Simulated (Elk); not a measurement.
**Cost against accuracy in the optics of BN (Qingsongite)**

Aim: to see which settings the spectrum of BN (Qingsongite) depends on, and what each costs.

Main program and level: Elk 11.2.3 (patched build); DFT, PBE, all-electron APW+lo, Dirac cores, scalar-relativistic bands, independent-particle optical response without local fields.

## Step 1: Starting point

It takes space group F-43m (No. 216, cubic). Conventional cell: a = 3.615 Å, b = 3.615 Å, c = 3.615 Å, α = 90.00°, β = 90.00°, γ = 90.00°. Nearest to N lie 4 B at 1.57 Å. Nearest to B lie 4 N at 1.57 Å. Farther neighbours and most contacts between anions are not listed.

## Step 2: Ground state

The self-consistent density comes first; it also tells whether there is a gap, which decides the occupations and the need for a Drude term.

This step: DFT, PBE, all-electron APW+lo, Dirac cores, scalar-relativistic bands, ground state (Elk 11.2.3 (patched build)).

Contents of elk.in:

```
tasks
  0
  120

xctype
  20

nempty
  12

lorbcnd
  .true.

rgkmax
  7.0

swidth
  0.0018375

maxscl
  100

epsengy
  1e-05

sppath
  './'

avec
  0.000000000000 3.415679970261 3.415679970261
  3.415679970261 0.000000000000 3.415679970261
  3.415679970261 3.415679970261 0.000000000000

atoms
  2
  'N.in'
  1
  0.750000000000 0.750000000000 0.750000000000   0.000 0.000 0.000
  'B.in'
  1
  0.000000000000 0.000000000000 0.000000000000   0.000 0.000 0.000

ngridk
  16 16 16
```

Launch:

```console
> OMP_NUM_THREADS=4 elk
```

Numbers of over 12 decimals in the logs are rounded to 6 here.

The program printed:

```text
┌─────────────────────────┐
│ Elk code version 11.2.3 │
└─────────────────────────┘

All units are atomic (Hartree, Bohr, etc.)

┌─────────────────────────────────────────────────┐
│ Ground-state run starting from atomic densities │
└─────────────────────────────────────────────────┘

Lattice vectors :
   0.000000000       3.415679970       3.415679970
   3.415679970       0.000000000       3.415679970
   3.415679970       3.415679970       0.000000000

Reciprocal lattice vectors :
 -0.9197561484      0.9197561484      0.9197561484
[...]
interstitial                :    2.976232437
 muffin-tins (core leakage)
  species : 1 (N)
   atom 1                    :    5.707401335     (  0.7009216151E-05)
  species : 2 (B)
   atom 1                    :    3.316366227     (  0.7489151475E-03)
 total in muffin-tins        :    9.023767563
 total calculated charge     :    11.99913271
 total charge                :    12.00000000
 error                       :   0.8672908011E-03

┌──────────────────────────────┐
│ Self-consistent loop stopped │
└──────────────────────────────┘

Warning : core states of species 2 leak from the muffin-tin :   0.7489151475E-03

Wrote STATE.OUT
[key lines of the parts left out:]
total energy                :     -79.696900333506
```

The job ended after 20 s (4 threads of Intel Xeon 6975P-C (Granite Rapids), shared host; peak memory 0.16 GiB; 73 s of CPU time).

Read-outs, printed or worked out from the files:

| Item | Value |
| --- | --- |
| total energy | -79.70 Ha |
| Fermi energy | 10.38 eV |
| DOS at the Fermi level | 2.00e-9 states/eV/cell |
| gap on the k-mesh | 4.481 eV |
| direct gap on the mesh | 8.839 eV |

There is a gap, 4.48 eV on this mesh (points off the mesh can give less), so no carriers' term is needed.

## Step 3: Independent particles

The spectrum is a sum over vertical transitions between filled and empty bands at the fixed density, so many empty bands are needed.

This step: DFT, PBE, all-electron APW+lo, Dirac cores, scalar-relativistic bands, independent-particle optical response without local fields (Elk 11.2.3 (patched build)).

elk.in: that of step 2 with these lines changed.

```diff
@@ -1,4 +1,6 @@
 tasks
-  0
-  120
+  121
+
+optcomp
+  1 1
 
@@ -17,9 +19,7 @@
 swidth
-  0.0018375
+  0.0055124
 
-maxscl
-  100
-
-epsengy
-  1e-05
+wplot
+  400 100 0
+  0.0 0.51449
```

Launch:

```console
> OMP_NUM_THREADS=4 elk
```

The program printed:

```text
┌─────────────────────────────────┐
│ Elk code version 11.2.3 started │
└─────────────────────────────────┘

Info(readinput): the functional depends on the density's gradient
 muffin-tin radial points multiplied by    2.00000
 (not where nrmtscf is given)

┌────────────────────┐
│ Current task : 121 │
└────────────────────┘
Info(checkmt): changed muffin-tin radius of species 1 (N) from   1.8000 to   1.4540
Info(checkmt): changed muffin-tin radius of species 2 (B) from   1.8000 to   1.4540

Info(findsymcrys): atomic basis shift (lattice) :
  0.2500000000      0.2500000000      0.2500000000
See GEOMETRY.OUT for new atomic positions

Info(dielectric):
 dielectric tensor written to EPSILON_ij.OUT
 optical conductivity written to SIGMA_ij.OUT
 for components
  i = 1, j = 1

┌──────────────────┐
│ Elk code stopped │
└──────────────────┘
```

Wall time 2.2 s (4 threads); peak memory 0.03 GiB; 8.6 s of CPU time.

Numbers from this step:

```
electronic dielectric constant ε∞, mean over x, y and z (by symmetry where fewer were run) : 4.636
main peak of Im epsilon, first axis                                                        : 11.96 eV
```

Values under the direct gap are tails of Lorentzian lines. Im ε, E ∥ x against photon energy; read off at these points:

```
photon energy (eV)  Im ε, E ∥ x
               0.0            0
               0.5      0.00352
               1.0      0.00712
               1.5       0.0109
               2.0       0.0149
               2.5       0.0193
               3.0       0.0242
               3.5       0.0298
               4.0       0.0363
               4.5       0.0441
               5.0       0.0537
               5.5       0.0658
               6.0       0.0816
               6.5        0.103
               7.0        0.134
               7.5        0.183
               8.0        0.272
               8.5        0.504
               9.0         2.02
               9.5         4.25
              10.0         7.35
              10.5         8.17
              11.0         9.06
              11.5         11.8
              12.0         15.5
              12.5         12.4
              13.0         8.93
              13.5         6.46
```

The Im ε, E ∥ x has its highest peak at 12.0 eV. 

## Step 4: RPA with local fields with scissors of 1.5 eV

Local fields let the induced charge screen the field inside the cell, which as a rule lowers ε, most along directions where the density is uneven.

This step: DFT, PBE, all-electron APW+lo, Dirac cores, scalar-relativistic bands, RPA, optical limit (Elk 11.2.3 (patched build)).

elk.in: that of step 3 with these lines changed.

```diff
@@ -1,3 +1,9 @@
 tasks
-  121
+  320
+
+fxctype
+  1
+
+gmaxrf
+  2.0
 
@@ -25,2 +31,5 @@
 
+scissor
+  0.055124
+
 sppath
```

Launch:

```console
> OMP_NUM_THREADS=4 elk
```

The program printed:

```text
┌─────────────────────────────────┐
│ Elk code version 11.2.3 started │
└─────────────────────────────────┘

Info(readinput): the functional depends on the density's gradient
 muffin-tin radial points multiplied by    2.00000
 (not where nrmtscf is given)

┌────────────────────┐
│ Current task : 320 │
└────────────────────┘
Info(checkmt): changed muffin-tin radius of species 1 (N) from   1.8000 to   1.4540
Info(checkmt): changed muffin-tin radius of species 2 (B) from   1.8000 to   1.4540

Info(findsymcrys): atomic basis shift (lattice) :
  0.2500000000      0.2500000000      0.2500000000
See GEOMETRY.OUT for new atomic positions

Warning(linengy): could not find 1 linearisation energies in s.c. loop 1

Info(tddftlr):
 Dielectric tensor written to EPSILON_TDDFT_ij.OUT
 Inverse written to EPSINV_TDDFT_ij.OUT
 Macroscopic part written to EPSM_TDDFT_ij.OUT
 for components
  i = 1, j = 1

 Faraday angle parameters Δδ and Δβ written to FARADAY.OUT
 MOKE Kerr angle written to KERR_TDDFT.OUT
 Magnetic linear dichroism (MLD) spectrum written to MLD.OUT

 Note that the q-vector is zero and therefore the head of the
 tensor is a 3 × 3 matrix and the wings are 3 × ngrf matrices

┌──────────────────┐
│ Elk code stopped │
└──────────────────┘
```

Run time: 76 s. Hardware: 4 threads; peak memory 0.05 GiB; 4.6 min of CPU time.

Read-outs, printed or worked out from the files:

```
electronic dielectric constant ε∞, mean over x, y and z (by symmetry where fewer were run) : 4.097
```

The runs together. Im ε against photon energy; read off at these points:

| photon energy (eV) | base run | RPA with local fields with scissors of 1.5 eV |
| --- | --- | --- |
| 0.0 | 0 | - |
| 0.5 | 0.00352 | 0.00230 |
| 1.0 | 0.00712 | 0.00463 |
| 1.5 | 0.0109 | 0.00705 |
| 2.0 | 0.0149 | 0.00959 |
| 2.5 | 0.0193 | 0.0123 |
| 3.0 | 0.0242 | 0.0153 |
| 3.5 | 0.0298 | 0.0185 |
| 4.0 | 0.0363 | 0.0222 |
| 4.5 | 0.0441 | 0.0264 |
| 5.0 | 0.0537 | 0.0312 |
| 5.5 | 0.0658 | 0.0370 |
| 6.0 | 0.0816 | 0.0440 |
| 6.5 | 0.103 | 0.0526 |
| 7.0 | 0.134 | 0.0635 |
| 7.5 | 0.183 | 0.0778 |
| 8.0 | 0.272 | 0.0974 |
| 8.5 | 0.504 | 0.126 |
| 9.0 | 2.02 | 0.170 |
| 9.5 | 4.25 | 0.250 |
| 10.0 | 7.35 | 0.457 |
| 10.5 | 8.17 | 1.79 |
| 11.0 | 9.06 | 3.79 |
| 11.5 | 11.8 | 6.60 |
| 12.0 | 15.5 | 7.42 |
| 12.5 | 12.4 | 8.29 |
| 13.0 | 8.93 | 10.7 |
| 13.5 | 6.46 | 14.3 |

ε∞ goes from 4.64 to 4.10, at 4.4 times the base run's time with the bands' step included (this step alone took 76 s, against 2.2 s). Kernel and scissors change together here, so their effects are mixed.

## Step 5: RPA with local fields with scissors of 2 eV

The induced potential is part of this response.

elk.in: that of step 4 with these lines changed.

```diff
@@ -32,3 +32,3 @@
 scissor
-  0.055124
+  0.073499
```

Launch:

```console
> OMP_NUM_THREADS=4 elk
```

The program printed:

```text
┌─────────────────────────────────┐
│ Elk code version 11.2.3 started │
└─────────────────────────────────┘

Info(readinput): the functional depends on the density's gradient
 muffin-tin radial points multiplied by    2.00000
 (not where nrmtscf is given)

┌────────────────────┐
│ Current task : 320 │
└────────────────────┘
Info(checkmt): changed muffin-tin radius of species 1 (N) from   1.8000 to   1.4540
Info(checkmt): changed muffin-tin radius of species 2 (B) from   1.8000 to   1.4540

Info(findsymcrys): atomic basis shift (lattice) :
  0.2500000000      0.2500000000      0.2500000000
See GEOMETRY.OUT for new atomic positions

Warning(linengy): could not find 1 linearisation energies in s.c. loop 1

Info(tddftlr):
 Dielectric tensor written to EPSILON_TDDFT_ij.OUT
 Inverse written to EPSINV_TDDFT_ij.OUT
 Macroscopic part written to EPSM_TDDFT_ij.OUT
 for components
  i = 1, j = 1

 Faraday angle parameters Δδ and Δβ written to FARADAY.OUT
 MOKE Kerr angle written to KERR_TDDFT.OUT
 Magnetic linear dichroism (MLD) spectrum written to MLD.OUT

 Note that the q-vector is zero and therefore the head of the
 tensor is a 3 × 3 matrix and the wings are 3 × ngrf matrices

┌──────────────────┐
│ Elk code stopped │
└──────────────────┘
```

It took 67 s on 4 threads; peak memory 0.05 GiB.

Numbers from this step:

```
electronic dielectric constant ε∞, mean over x, y and z (by symmetry where fewer were run) : 3.996
```

The runs together. Im ε against photon energy; read off at these points:

| photon energy (eV) | base run | RPA with local fields with scissors of 2 eV |
| --- | --- | --- |
| 0.0 | 0 | - |
| 0.5 | 0.00352 | 0.00206 |
| 1.0 | 0.00712 | 0.00415 |
| 1.5 | 0.0109 | 0.00631 |
| 2.0 | 0.0149 | 0.00857 |
| 2.5 | 0.0193 | 0.0110 |
| 3.0 | 0.0242 | 0.0136 |
| 3.5 | 0.0298 | 0.0164 |
| 4.0 | 0.0363 | 0.0196 |
| 4.5 | 0.0441 | 0.0232 |
| 5.0 | 0.0537 | 0.0273 |
| 5.5 | 0.0658 | 0.0321 |
| 6.0 | 0.0816 | 0.0378 |
| 6.5 | 0.103 | 0.0447 |
| 7.0 | 0.134 | 0.0533 |
| 7.5 | 0.183 | 0.0642 |
| 8.0 | 0.272 | 0.0784 |
| 8.5 | 0.504 | 0.0979 |
| 9.0 | 2.02 | 0.126 |
| 9.5 | 4.25 | 0.170 |
| 10.0 | 7.35 | 0.251 |
| 10.5 | 8.17 | 0.457 |
| 11.0 | 9.06 | 1.79 |
| 11.5 | 11.8 | 3.79 |
| 12.0 | 15.5 | 6.61 |
| 12.5 | 12.4 | 7.43 |
| 13.0 | 8.93 | 8.30 |
| 13.5 | 6.46 | 10.7 |

ε∞ goes from 4.64 to 4.00, at 4.0 times the base run's time with the bands' step included (this step alone took 67 s, against 2.2 s). Kernel and scissors change together here, so their effects are mixed.

## Step 6: RPA with local fields with scissors of 3 eV

elk.in: that of step 5 with these lines changed.

```diff
@@ -32,3 +32,3 @@
 scissor
-  0.073499
+  0.110248
```

Launch:

```console
> OMP_NUM_THREADS=4 elk
```

The program printed:

```text
┌─────────────────────────────────┐
│ Elk code version 11.2.3 started │
└─────────────────────────────────┘

Info(readinput): the functional depends on the density's gradient
 muffin-tin radial points multiplied by    2.00000
 (not where nrmtscf is given)

┌────────────────────┐
│ Current task : 320 │
└────────────────────┘
Info(checkmt): changed muffin-tin radius of species 1 (N) from   1.8000 to   1.4540
Info(checkmt): changed muffin-tin radius of species 2 (B) from   1.8000 to   1.4540

Info(findsymcrys): atomic basis shift (lattice) :
  0.2500000000      0.2500000000      0.2500000000
See GEOMETRY.OUT for new atomic positions

Warning(linengy): could not find 1 linearisation energies in s.c. loop 1

Info(tddftlr):
 Dielectric tensor written to EPSILON_TDDFT_ij.OUT
 Inverse written to EPSINV_TDDFT_ij.OUT
 Macroscopic part written to EPSM_TDDFT_ij.OUT
 for components
  i = 1, j = 1

 Faraday angle parameters Δδ and Δβ written to FARADAY.OUT
 MOKE Kerr angle written to KERR_TDDFT.OUT
 Magnetic linear dichroism (MLD) spectrum written to MLD.OUT

 Note that the q-vector is zero and therefore the head of the
 tensor is a 3 × 3 matrix and the wings are 3 × ngrf matrices

┌──────────────────┐
│ Elk code stopped │
└──────────────────┘
```

The job ended after 74 s (4 threads; peak memory 0.05 GiB; 4.5 min of CPU time).

Read-outs, printed or worked out from the files:

| Quantity | Value |
| --- | --- |
| electronic dielectric constant ε∞, mean over x, y and z (by symmetry where fewer were run) | 3.813 |

The runs together. The Im ε by photon energy; read off at these points:

| photon energy (eV) | base run | RPA with local fields with scissors of 3 eV |
| --- | --- | --- |
| 0.00 | 0 | - |
| 0.50 | 0.00352 | 0.00168 |
| 1.00 | 0.00712 | 0.00338 |
| 1.50 | 0.0109 | 0.00512 |
| 2.00 | 0.0149 | 0.00694 |
| 2.50 | 0.0193 | 0.00885 |
| 3.00 | 0.0242 | 0.0109 |
| 3.50 | 0.0298 | 0.0131 |
| 4.00 | 0.0363 | 0.0155 |
| 4.50 | 0.0441 | 0.0182 |
| 5.00 | 0.0537 | 0.0213 |
| 5.50 | 0.0658 | 0.0247 |
| 6.00 | 0.0816 | 0.0287 |
| 6.50 | 0.103 | 0.0334 |
| 7.00 | 0.134 | 0.0391 |
| 7.50 | 0.183 | 0.0459 |
| 8.00 | 0.272 | 0.0544 |
| 8.50 | 0.504 | 0.0652 |
| 9.00 | 2.02 | 0.0794 |
| 9.50 | 4.25 | 0.0989 |
| 10.00 | 7.35 | 0.127 |
| 10.50 | 8.17 | 0.171 |
| 11.00 | 9.06 | 0.252 |
| 11.50 | 11.8 | 0.458 |
| 12.00 | 15.5 | 1.79 |
| 12.50 | 12.4 | 3.78 |
| 13.00 | 8.93 | 6.61 |
| 13.50 | 6.46 | 7.43 |
| 13.79 | 4.96 | 8.48 |

ε∞ goes from 4.64 to 3.81, at 4.3 times the base run's time with the bands' step included (this step alone took 74 s, against 2.2 s). Kernel and scissors change together here, so their effects are mixed.

## Step 7: The ladder

Times include the step that made the bands; memory is that of the last step alone.

Times are for 4 threads of Intel Xeon 6975P-C (Granite Rapids), shared host. Results by setting:

```csv
no.,run,"electronic dielectric constant ε∞, mean over x, y and z (by symmetry where fewer were run)",time,memory (GiB)
1,independent particles,4.636,22 s,0.03
2,RPA with local fields with scissors of 1.5 eV,4.097,96 s,0.05
3,RPA with local fields with scissors of 2 eV,3.996,87 s,0.05
4,RPA with local fields with scissors of 3 eV,3.813,94 s,0.05
```

## Step 8: Summary of results

```json
{"electronic dielectric constant ε∞, mean over x, y and z (by symmetry where fewer were run) (independent particles)": "4.64", "main peak of Im epsilon, first axis": "12.0 eV"}
```

In words: ε∞ moves most in “RPA with local fields with scissors of 3 eV” (-18 %), “RPA with local fields with scissors of 2 eV” (-14 %) and “RPA with local fields with scissors of 1.5 eV” (-12 %). On the mesh the gap is 4.48 eV and the least direct gap 8.84 eV, so on this mesh the band edges lie at different points. Across the runs of step 7 the electronic dielectric constant ε∞, mean over x, y and z (by symmetry where fewer were run) runs from 3.81 (RPA with local fields with scissors of 3 eV) to 4.64 (independent particles), while the wall time spans a factor of 4.4. In the base spectrum excitons and phonon-assisted transitions are missing, and so are local fields; PBE gaps are as a rule too small, which pulls the onset down and ε∞ up. The sum runs over mesh points, so small or evenly spaced maxima can still be ripples of the mesh.

[Machine, clock and banner lines and Python warnings are left out of the logs.]

[Logs are printed without paths, hosts, clocks, repeated set-up lines and the standing remarks that a program may print on its own settings, such as how far it seeks lower states.]

[Hosts, paths, dates, database ids (printed as entryN), source tags and the programs' standing remarks are cut or masked in the printed files.]
